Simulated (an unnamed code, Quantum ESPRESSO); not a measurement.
# ZrO2 (P4_2/nmc): modes at Γ and the response to a field, part 3 of 4

Wanted: the vibrations of ZrO2 (P4_2/nmc) at Γ, by two programs.

Quantum ESPRESSO 7.5; DFT LDA, scalar-relativistic, plane waves, GBRV ultrasoft pseudopotentials.

So far. Step 5 (Zone-centre response): The acoustic modes at Γ come out as far as 9.2 cm⁻¹ from zero, where they should vanish, a small numerical error; the Born charges miss their sum rule by 0.014 e, which is good. Step 6 (Zone-centre analysis): The rule moves no optical mode by more than 0.1 cm⁻¹. The relaxed cell has a = 3.558, c = 5.112 Å (conventional setting).

## 8. Modes along a direction of q (1 0 0)

A longitudinal polar mode sets up a macroscopic field that stiffens it; the term hangs on the direction from which q goes to zero.

File dynmat.in:

```
 &input
    fildyn='g.dyn',
    asr='crystal',
    fileig='dynmat.eig',
    q(1)=1.0,
    q(2)=0.0,
    q(3)=0.0,
 /
```

Run with:

```sh
> dynmat.x -in dynmat.in > dynmat.out
```

Output:

```text
[banner, memory and clock lines left out]
Program DYNMAT v.7.5

     Reading Dynamical Matrix from file g.dyn
     ...Force constants read
     ...epsilon and Z* read
     Acoustic Sum Rule: || Z*(ASR) - Z*(orig)|| =    7.303436E-03
     Acoustic Sum Rule: ||dyn(ASR) - dyn(orig)||=    4.293187E-04

     Polarizability (A^3 units)
     multiply by 0.394857 for Clausius-Mossotti correction
        24.549077    0.000000    0.000000
         0.000000   24.549077    0.000000
         0.000000    0.000000   21.945837

     IR activities are in (D/A)^2/amu units

# mode   [cm-1]    [THz]      IR
    1     -0.00   -0.0000    0.0000
    2     -0.00   -0.0000    0.0000
    3      0.00    0.0000    0.0000
    4    143.17    4.2922    0.0000
    5    143.17    4.2922    0.0000
    6    146.00    4.3769   23.8739
    7    260.37    7.8056    2.2327
    8    266.18    7.9800    0.0000
    9    322.77    9.6765    0.0000
   10    334.49   10.0278   50.5285
   11    441.65   13.2402   43.1048
   12    463.00   13.8803    0.0000
   13    463.00   13.8803    0.0000
   14    599.29   17.9664    0.0000
   15    648.77   19.4496    0.0000
   16    648.77   19.4496    0.0000
   17    661.97   19.8455    0.0000
   18    728.93   21.8527   64.7461

[end of the log left out, with the tail of the file of modes that dynmat.x writes under the same name]
```

Numbers from this step:

| Quantity | Value |
| --- | --- |
| highest mode moved by the LO-TO term | 728.9 cm⁻¹ |

Zone-centre frequencies as printed; negative means imaginary. Modes:

```csv
mode,frequency (cm⁻¹)
1,0
2,0
3,0
4,143.2
5,143.2
6,146
7,260.4
8,266.2
9,322.8
10,334.5
11,441.6
12,463
13,463
14,599.3
15,648.8
16,648.8
17,662
18,728.9
```

The field moves 2 modes; the highest of them now lies at 729 cm⁻¹, where the highest that moved away lay at 442.

## 9. Modes along a direction of q (0 0 1)

File dynmat.in:

```
 &input
    fildyn='g.dyn',
    asr='crystal',
    fileig='dynmat.eig',
    q(1)=0.0,
    q(2)=0.0,
    q(3)=1.0,
 /
```

Run with:

```sh
> dynmat.x -in dynmat.in > dynmat.out
```

Output:

```text
[banner, memory and clock lines left out]
Program DYNMAT v.7.5

     Reading Dynamical Matrix from file g.dyn
     ...Force constants read
     ...epsilon and Z* read
     Acoustic Sum Rule: || Z*(ASR) - Z*(orig)|| =    7.303436E-03
     Acoustic Sum Rule: ||dyn(ASR) - dyn(orig)||=    4.293187E-04

     Polarizability (A^3 units)
     multiply by 0.394857 for Clausius-Mossotti correction
        24.549077    0.000000    0.000000
         0.000000   24.549077    0.000000
         0.000000    0.000000   21.945837

     IR activities are in (D/A)^2/amu units

# mode   [cm-1]    [THz]      IR
    1     -0.00   -0.0000    0.0000
    2      0.00    0.0000    0.0000
    3      0.00    0.0000    0.0000
    4    143.17    4.2922    0.0000
    5    143.17    4.2922    0.0000
    6    146.00    4.3769   23.8739
    7    146.00    4.3769   23.8739
    8    266.18    7.9800    0.0000
    9    322.77    9.6765    0.0000
   10    441.65   13.2402   43.1048
   11    441.65   13.2402   43.1048
   12    463.00   13.8803    0.0000
   13    463.00   13.8803    0.0000
   14    599.29   17.9664    0.0000
   15    648.77   19.4496    0.0000
   16    648.77   19.4496    0.0000
   17    654.51   19.6216   50.5285
   18    661.97   19.8455    0.0000

[end of the log left out, with the tail of the file of modes that dynmat.x writes under the same name]
```

This step gave:

```
highest mode moved by the LO-TO term : 654.5 cm⁻¹
```

Zone-centre frequencies as printed; negative means imaginary. Modes:

```csv
mode,frequency (cm⁻¹)
1,0
2,0
3,0
4,143.2
5,143.2
6,146
7,146
8,266.2
9,322.8
10,441.6
11,441.6
12,463
13,463
14,599.3
15,648.8
16,648.8
17,654.5
18,662
```

The field moves one mode, from 334 to 654 cm⁻¹; the others stay.

## 10. The LO-TO splitting (1 1 1)

File dynmat.in:

```
 &input
    fildyn='g.dyn',
    asr='crystal',
    fileig='dynmat.eig',
    q(1)=1.0,
    q(2)=1.0,
    q(3)=1.0,
 /
```

Run with:

```sh
> dynmat.x -in dynmat.in > dynmat.out
```

Output:

```text
[banners, grids, parts of the stress and lines that vanish by symmetry left out]
[banner, memory and clock lines left out]
Program DYNMAT v.7.5

     Reading Dynamical Matrix from file g.dyn
     ...Force constants read
     ...epsilon and Z* read
     Acoustic Sum Rule: || Z*(ASR) - Z*(orig)|| =    7.303436E-03
     Acoustic Sum Rule: ||dyn(ASR) - dyn(orig)||=    4.293187E-04

     Polarizability (A^3 units)
     multiply by 0.394857 for Clausius-Mossotti correction
        24.549077    0.000000    0.000000
         0.000000   24.549077    0.000000
         0.000000    0.000000   21.945837

     IR activities are in (D/A)^2/amu units

# mode   [cm-1]    [THz]      IR
    1     -0.00   -0.0000    0.0000
    2      0.00    0.0000    0.0000
[...]
17    661.97   19.8455    0.0000
   18    708.56   21.2422   61.2589

[end of the log left out, with the tail of the file of modes that dynmat.x writes under the same name]
```

This step gave:

- highest mode moved by the LO-TO term: 708.6 cm⁻¹

Zone-centre frequencies as printed; negative means imaginary. Modes:

```csv
mode,frequency (cm⁻¹)
1,0
2,0
3,0
4,143.2
5,143.2
6,146
7,216.5
8,266.2
9,322.8
10,375.9
11,441.6
12,463
13,463
14,599.3
15,648.8
16,648.8
17,662
18,708.6
```

The field moves 3 modes; the highest of them now lies at 709 cm⁻¹, where the highest that moved away lay at 442.

## 11. A second program

The same cell goes through another code, with its own cutoff. The potentials differ. Its k mesh is centred on Γ.

This step: DFT LDA, scalar-relativistic, plane waves, PseudoDojo norm-conserving pseudopotentials (unnamed code).

File input.yaml:

```yaml
crystal:
  lattice:
    - [3.558420127, 0.0, 0.0]
    - [0.0, 3.558420127, 0.0]
    - [0.0, 0.0, 5.1116601398]
  atoms:
    - { symbol: Zr, position: [0.0, 0.0, 0.0] }
    - { symbol: Zr, position: [0.5, 0.5, 0.5] }
    - { symbol: O, position: [0.0, 0.5, 0.2072651855] }
    - { symbol: O, position: [0.0, 0.5, 0.7072651855] }
    - { symbol: O, position: [0.5, 0.0, 0.2927348145] }
    - { symbol: O, position: [0.5, 0.0, 0.7927348145] }
kpoints:
  mp_grid: { grid: [8, 8, 4] }
hamiltonian:
  xc: lda
  pseudopotentials: { kind: nc, accuracy: standard }
scf:
  occupations: { method: fixed }
output:
  eigenvalues: true
phonons:
  method: dfpt
  dielectric: true
  rigid_motions: translations
```

Run with:

```sh
> dft run input.yaml --threads 4 --pin off --max-ram 16384MiB --backend cpu --events-out ev --progress --plain --runs-dir out
```

Output:

```text
Engine: dft, aarch64-unknown-linux-gnu
Pseudopotentials: kind: nc
Pseudopotential: Zr, nc, valence charge 12, recommended cutoff 952.398519 eV (normal), Zr.nc.paw (PseudoDojo's, or run here from an input of PseudoDojo's; its table is named by hamiltonian.pseudopotentials.accuracy)
Pseudopotential: O, nc, valence charge 6, recommended cutoff 1142.878222 eV (normal), O.nc.paw (PseudoDojo's, or run here from an input of PseudoDojo's; its table is named by hamiltonian.pseudopotentials.accuracy)
Functional definition: SPW92
  exchange = slater_x
  correlation = pw_c
Crystal: 6 atoms, lattice volume = 64.726 Å³
Basis set: ecut = 1142.878222 eV, 5649 PW (Γ), exchange–correlation on 80×80×120 points (8 copies of the dense FFT grid, shifted against one another)
Bands: 30, of which v1, the nominal top of the filled ones, is band 24 counted from 1 (23 counted from 0)
Symmetry: 16 space group operations
k-points: 132 of 256 (irreducible under 1 space group operation, time reversal used)
Non-local potential: Zr, projectors of the file, l = 0: 2, l = 1: 2, l = 2: 2
Non-local potential: O, projectors of the file, l = 0: 2, l = 1: 2, l = 2: 1
Initial density: superposition of atomic densities (chi_scale 0.1, normalization cell, long waves kept (reshape's long-wave potential 0.00 eV rms))
Initial wavefunctions: pseudopotential atomic-orbital guess
Functional: x = slater, c = lda
SCF iter   1: F=—  HF=-4568.552961 eV  |F-HF|=—  |Δ(HF+E_count)|=         —  Δρ=6.15e-2  dr2=2.20e0  ethr=3.10e-3  ⟨swp⟩=5.6  Hψ=15395  notcnv=0  defer=425
preconditioner: auto → Resta (q_TF=auto, 2.596 Å⁻¹)  ε∞=4.2  [insulator: Δε(μ)=4.332 eV  Ē_g=17.054 eV  n_scr=20 (ndim 8)  ℏωp=30.6 eV  f_vac=0.000  ε∞_Penn≈4.2]
SCF iter   2: F=—  HF=-4567.990591 eV  |F-HF|=—  |Δ(HF+E_count)|=   5.62e-1  Δρ=3.46e-2  dr2=5.27e-1  ethr=3.10e-3  ⟨swp⟩=2.2  Hψ=6732  notcnv=0  defer=500
SCF iter   3: F=—  HF=-4567.844413 eV  |F-HF|=—  |Δ(HF+E_count)|=   1.46e-1  Δρ=1.40e-2  dr2=1.52e-1  ethr=1.10e-3  ⟨swp⟩=2.1  Hψ=6179  notcnv=0  defer=497
SCF iter   4: F=—  HF=-4567.805327 eV  |F-HF|=—  |Δ(HF+E_count)|=   3.91e-2  Δρ=2.91e-3  dr2=4.34e-3  ethr=3.16e-4  ⟨swp⟩=2.0  Hψ=5924  notcnv=0  defer=528
SCF iter   5: F=—  HF=-4567.805806 eV  |F-HF|=—  |Δ(HF+E_count)|=   4.79e-4  Δρ=5.45e-4  dr2=2.02e-4  ethr=9.04e-6  ⟨swp⟩=2.7  Hψ=6697  notcnv=0  defer=528
SCF iter   6: F=—  HF=-4567.805818 eV  |F-HF|=—  |Δ(HF+E_count)|=   1.19e-5  Δρ=9.02e-5  dr2=3.51e-6  ethr=4.21e-7  ⟨swp⟩=2.1  Hψ=5778  notcnv=0  defer=356
SCF iter   7: F=—  HF=-4567.805703 eV  |F-HF|=—  |Δ(HF+E_count)|=   1.15e-4  Δρ=1.53e-5  dr2=7.06e-8  ethr=7.31e-9  ⟨swp⟩=2.1  Hψ=6648  notcnv=0  defer=264
SCF iter   8: F=—  HF=-4567.805703 eV  |F-HF|=—  |Δ(HF+E_count)|=   5.77e-8  Δρ=2.02e-6  dr2=1.46e-9  ethr=1.47e-10  ⟨swp⟩=2.6  Hψ=7076  notcnv=0  defer=264
SCF iter   9: F=-4567.805703 eV  HF=-4567.805703 eV  |F-HF|=1.82e-12  |Δ(HF+E_count)|=  3.11e-10  Δρ=2.62e-7  dr2=2.12e-11  ethr=1.00e-12  ⟨swp⟩=15.7  Hψ=30195  notcnv=0
SCF 1 converged in 9 iterations: F = -4567.805703 eV  dr2 = 2.12e-11
DFPT response loops at Γ: preconditioner auto → none (the input reference at scf.mixing.eps_inf says where Resta's filter doesn't serve); β = 0.50; Broyden in place of MSR1
── the response to a field inside a basis, on 8×8×4 k-points: an SCF that follows is theirs, and a resumed run solves both again ──
Bands: 25, of which v1, the nominal top of the filled ones, is band 24 counted from 1 (23 counted from 0)
k-points: 20 of 256
Initial density: handed on by an earlier stage of this run
Initial wavefunctions: pseudopotential atomic-orbital guess (no wavefunctions were taken with the density)
Eigensolver: Dense (20 Hₖ)
SCF iter   1: F=—  HF=-4567.785456 eV  |F-HF|=—  |Δ(HF+E_count)|=         —  Δρ=2.28e-4  dr2=2.67e-6  ethr=1.00e-1
preconditioner: auto → Resta (q_TF=auto, 2.596 Å⁻¹)  ε∞=4.8  [insulator: Δε(μ)=4.249 eV  Ē_g=15.790 eV  n_scr=20 (ndim 8)  ℏωp=30.6 eV  f_vac=0.015  ε∞_Penn≈4.8]
SCF iter   2: F=—  HF=-4567.785459 eV  |F-HF|=—  |Δ(HF+E_count)|=   2.83e-6  Δρ=1.19e-4  dr2=7.72e-7  ethr=5.56e-9
SCF iter   3: F=-4567.785460 eV  HF=-4567.785460 eV  |F-HF|=5.91e-11  |Δ(HF+E_count)|=   1.10e-6  Δρ=3.47e-6  dr2=3.25e-9  ethr=1.61e-9
SCF 1 converged in 3 iterations: F = -4567.785460 eV  dr2 = 3.25e-9
DFPT response loops at Γ: mixed as the last ones told, above
SCF converged after 9 iterations
Free energy (F): -4567.805703 eV
Harris-Foulkes:  -4567.805703 eV  (|F-HF|=1.82e-12)
Internal energy: -4567.805703 eV  (E = F + TS)
E sigma→0 (E₀):  -4567.805703 eV
Fermi energy:    11.589946 eV
--- Per-component energies (eV) ---
  E_band       = -119.216159
  E_kinetic    = 1995.203246
  E_local      = -2594.481692  (includes V_loc(G=0)·N_el)
  E_nonlocal   = -6.615086
  E_hartree    = 726.483408
  E_xc         = -998.152238
  E_vxc        = -966.289375  (∫ρ·V_xc dr)
  E_ewald      = -3690.243341
  E_smearing   = -0.000000  (= −TS)
  E_closure    = -0.000000  (closes the sum)
  Σ components = -4567.805703   (vs F -4567.805703, Δ=0.00e0)
--- Band table (eV; the first three rows and the last of 132) ---
  k-point 0: bands = [... 20 lower, 11.1201, 11.4511, 11.4511, 11.4679, 15.5692, 16.0622, 16.5876, 16.9564, ... 2 higher]
  k-point 1: bands = [... 20 lower, 10.8081, 10.8081, 11.4994, 11.4994, 15.7410, 16.3131, 16.7138, 16.7256, ... 2 higher]
  k-point 2: bands = [... 20 lower, 11.1515, 11.1515, 11.5449, 11.5449, 16.1931, 16.1931, 16.7326, 16.7326, ... 2 higher]
  k-point 131: bands = [... 20 lower, 10.2288, 10.2288, 11.5899, 11.5899, 16.8416, 16.8416, 17.1272, 17.1272, ... 2 higher]
--- Phonons (Γ-DFPT): 5 representative perturbations + reference, on 132 of 256 k-points (Σ response iterations 15) ---
  k mesh reduced under 1 symmetry operation, with k and −k counted as one. Each operation leaves every solved perturbation unchanged. A smaller set is not considered because the run solves the response to a homogeneous field
  ASR residual: 1.426e-4 → 0.000e0 eV/Å²; symmetrization residual: 2.702e-6 eV/Å²
  ASR residual per site (eV/Å²): 6.09e-5 6.09e-5 1.43e-4 1.43e-4 1.43e-4 1.43e-4
  Γ frequencies (cm⁻¹): 0.00 0.00 0.00 142.73 142.73 144.85 144.85 264.73 322.23 332.85 439.49 439.49 462.42 462.42 598.39 647.12 647.12 661.64
  ε∞ (high-frequency dielectric tensor):
        5.737254     0.000000     0.000000
        0.000000     5.737254     0.000000
        0.000000     0.000000     5.225079
  ε⁰ (static dielectric tensor: ions relaxed, cell fixed):
       50.813549    -0.000000    -0.000000
       -0.000000    50.813549     0.000000
       -0.000000     0.000000    20.195108
  ε⁰ − ε∞ (ionic part):
       45.076295    -0.000000    -0.000000
       -0.000000    45.076295     0.000000
       -0.000000     0.000000    14.970028
  softest optical mode at Γ: 142.73 cm⁻¹; the repairs (sum rule, projections) moved no ω² at Γ by more than (1.80 cm⁻¹)²
  Born effective charges Z* (e; rows j = field, columns β = displacement):
    site 0:
         5.74313   -0.00000    0.00000
         0.00000    5.74313    0.00000
        -0.00000   -0.00000    5.08326
    site 1:
         5.74313   -0.00000   -0.00000
         0.00000    5.74313    0.00000
        -0.00000    0.00000    5.08326
    site 2:
        -2.19453    0.00000    0.00000
        -0.00000   -3.54860    0.00000
        -0.00000    0.00000   -2.54163
    site 3:
        -3.54860   -0.00000    0.00000
        -0.00000   -2.19453    0.00000
         0.00000    0.00000   -2.54163
    site 4:
        -2.19453    0.00000   -0.00000
        -0.00000   -3.54860    0.00000
        -0.00000    0.00000   -2.54163
    site 5:
        -3.54860   -0.00000   -0.00000
        -0.00000   -2.19453    0.00000
         0.00000    0.00000   -2.54163
  Z* charge neutrality: 7.493e-3 e pre-enforcement
  solved inside a basis spanned on kpoints, on 8×8×4 k-points, its susceptibility summed on 10×10×8: ε∞ is read to err by 1.6e-2, Z* by 2.8e-2 e (field_mesh: kpoints solves on kpoints); Z* is corrected for what the basis lacks
  optical modes at Γ without the LO–TO term, one row a degenerate level:
      ω (cm⁻¹)  modes    IR ((D/Å)²/amu)
        142.73      2             0.0000
        144.85      2            48.0923
        264.73      1             0.0000
        322.23      1             0.0000
        332.85      1            50.3311
        439.49      2            85.6882
        462.42      2             0.0000
        598.39      1             0.0000
        647.12      2             0.0000
        661.64      1             0.0000
  optical modes at Γ + LO–TO along q̂ = [1.0000, 0.0000, 0.0000]:
      ω (cm⁻¹)  modes    IR ((D/Å)²/amu)
        142.73      2             0.0000
        144.85      1            24.0462
        260.06      1             2.2018
[...]
optical modes at Γ + LO–TO along q̂ = [0.0000, 1.0000, 0.0000]:
      ω (cm⁻¹)  modes    IR ((D/Å)²/amu)
[...]
661.64      1             0.0000
        728.48      1            64.6885
  optical modes at Γ + LO–TO along q̂ = [0.0000, 0.0000, 1.0000]:
      ω (cm⁻¹)  modes    IR ((D/Å)²/amu)
        142.73      2             0.0000
        144.85      2            48.0923
        264.73      1             0.0000
        322.23      1             0.0000
        439.49      2            85.6882
        462.42      2             0.0000
        598.39      1             0.0000
        647.12      2             0.0000
        654.37      1            50.3311
        661.64      1             0.0000
```

Run time: 3.4 min. Hardware: 4 threads; peak memory 3.9 GiB; 13 min of CPU time.

Numbers from this step:

```yaml
gap_on_the_k_mesh: 3.979 eV
sum_rule_residual_before_enforcement: 1.43e-4 eV/Å²
miss_of_the_charge_sum_rule: 0.007493 e
estimated_error_of_the_dielectric_tensor: 0.01639
estimated_error_of_the_born_charges: 0.02820 e
highest_optical_zone_centre_mode_no_lo_to_term: 661.6 cm⁻¹
lowest_optical_zone_centre_mode: 142.7 cm⁻¹
mean_high_frequency_dielectric_constant: 5.567
largest_born_charge_in_size_third_of_the_trace: 5.523 e
mean_static_dielectric_constant: 40.61
highest_mode_moved_by_the_lo_to_term: 728.5 cm⁻¹
```

Transverse modes. Infrared lines, with heights relative to the strongest:

```csv
position (cm⁻¹),label,"IR intensity ((D/Å)²/amu), degenerate modes summed, relative"
143,Eg,0.0
145,Eu,56
265,A1g,0.0
322,B1g,0.0
333,A2u,59
440,Eu,100
462,Eg,0.0
598,B1g,0.0
647,Eg,0.0
662,B2u,0.0
```

## 12. The two compared: QE GBRV and the unnamed code, PseudoDojo

Worked out from the results:

```
root-mean-square difference : 1.28 cm⁻¹
largest difference          : 2.16 cm⁻¹
```

The 12 of 15 modes that differ most. Frequencies side by side:

```csv
q (reciprocal lattice),mode,QE GBRV (cm⁻¹),"unnamed code, PseudoDojo (cm⁻¹)"
0 0 0,6,146,144.8
0 0 0,7,146,144.8
0 0 0,8,266.2,264.7
0 0 0,9,322.8,322.2
0 0 0,10,334.5,332.9
0 0 0,11,441.6,439.5
0 0 0,12,441.6,439.5
0 0 0,13,463,462.4
0 0 0,14,463,462.4
0 0 0,15,599.3,598.4
0 0 0,16,648.8,647.1
0 0 0,17,648.8,647.1
```

The two runs side by side. Further quantities:

```csv
quantity,QE GBRV,"unnamed code, PseudoDojo"
mean ε∞,5.598,5.567
"largest Born charge in size (e; the first before, the second after the charge sum rule)",5.527,5.523
summed IR intensity ((D/Å)²/amu),184.5,184.1
```

At the zone centre the largest difference (acoustic modes at Γ apart) is 0.3 % of the highest mode.

[end of part 3 of 4]

[Host names and launcher messages were left out of these logs when they were recorded.]

[Logs are printed without paths, hosts, clocks, repeated set-up lines and the standing remarks that a program may print on its own settings, such as how far it seeks lower states.]

[Hosts, paths, dates, database ids (printed as entryN), source tags and the programs' standing remarks are cut or masked in the printed files.]
